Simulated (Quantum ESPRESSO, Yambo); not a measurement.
Planning a run of Yambo 5.3.0 on SiC (P6_3mc). The input:

```
HF_and_locXC
gw0
dyson
ppa
em1d
rim_cut
RandQpts= 1000000
RandGvec= 1 RL
EXXRLvcs= 74 Ry
VXCRLvcs= 296 Ry
Chimod= "HARTREE"
% BndsRnXp
 1 | 180 |
%
NGsBlkXp= 15.5 Ry
% LongDrXp
 1 | 1 | 1 |
%
% GbndRnge
 1 | 180 |
%
DysSolver= "n"
ExtendOut
PPAPntXp= 27.21138 eV
% QPkrange
 1 | 10 | 1 | 14 |
%
GfnQPdb= "E < ./gw3_fix/ndb.QP"
```

```sh
OMP_NUM_THREADS=1 mpirun -n 4 yambo -F gw4.in -J gw4,gw1_W -C gw4 > gw4.log
```

The stored states that it reads are on a 3×3×4 mesh. The structure is hexagonal, space group P6_3mc (No. 186). Conventional cell: a = 3.074 Å, b = 3.074 Å, c = 5.045 Å, α = 90.00°, β = 90.00°, γ = 120.00°. Si has 4 C at 1.88 to 1.90 Å nearest. C has 4 Si at 1.88 to 1.90 Å nearest. Farther neighbours are not listed.

Q: How long will it take on 4 MPI ranks of Arm Neoverse V1, shared host, and how much memory?

It took 14 min; on shared hardware allow 7 min to 28 min. Peak host memory was 1.5 GiB.

The screening grows as filled bands × empty bands × pairs of k points, times the square of the screening basis for the matrix.

[Paths, hosts, dates, memory and timing lines, banners, echoed tables and standing remarks are left out of the program output.]

[Logs are printed without paths, hosts, clocks, repeated set-up lines and the standing remarks that a program may print on its own settings, such as how far it seeks lower states.]

[Runs of the session that timed out or met a known fault of the program may be left out.]

[Hosts, paths, dates, database ids (printed as entryN), source tags and the programs' standing remarks are cut or masked in the printed files.]

[This study's Quantum ESPRESSO runs used version 7.5.]
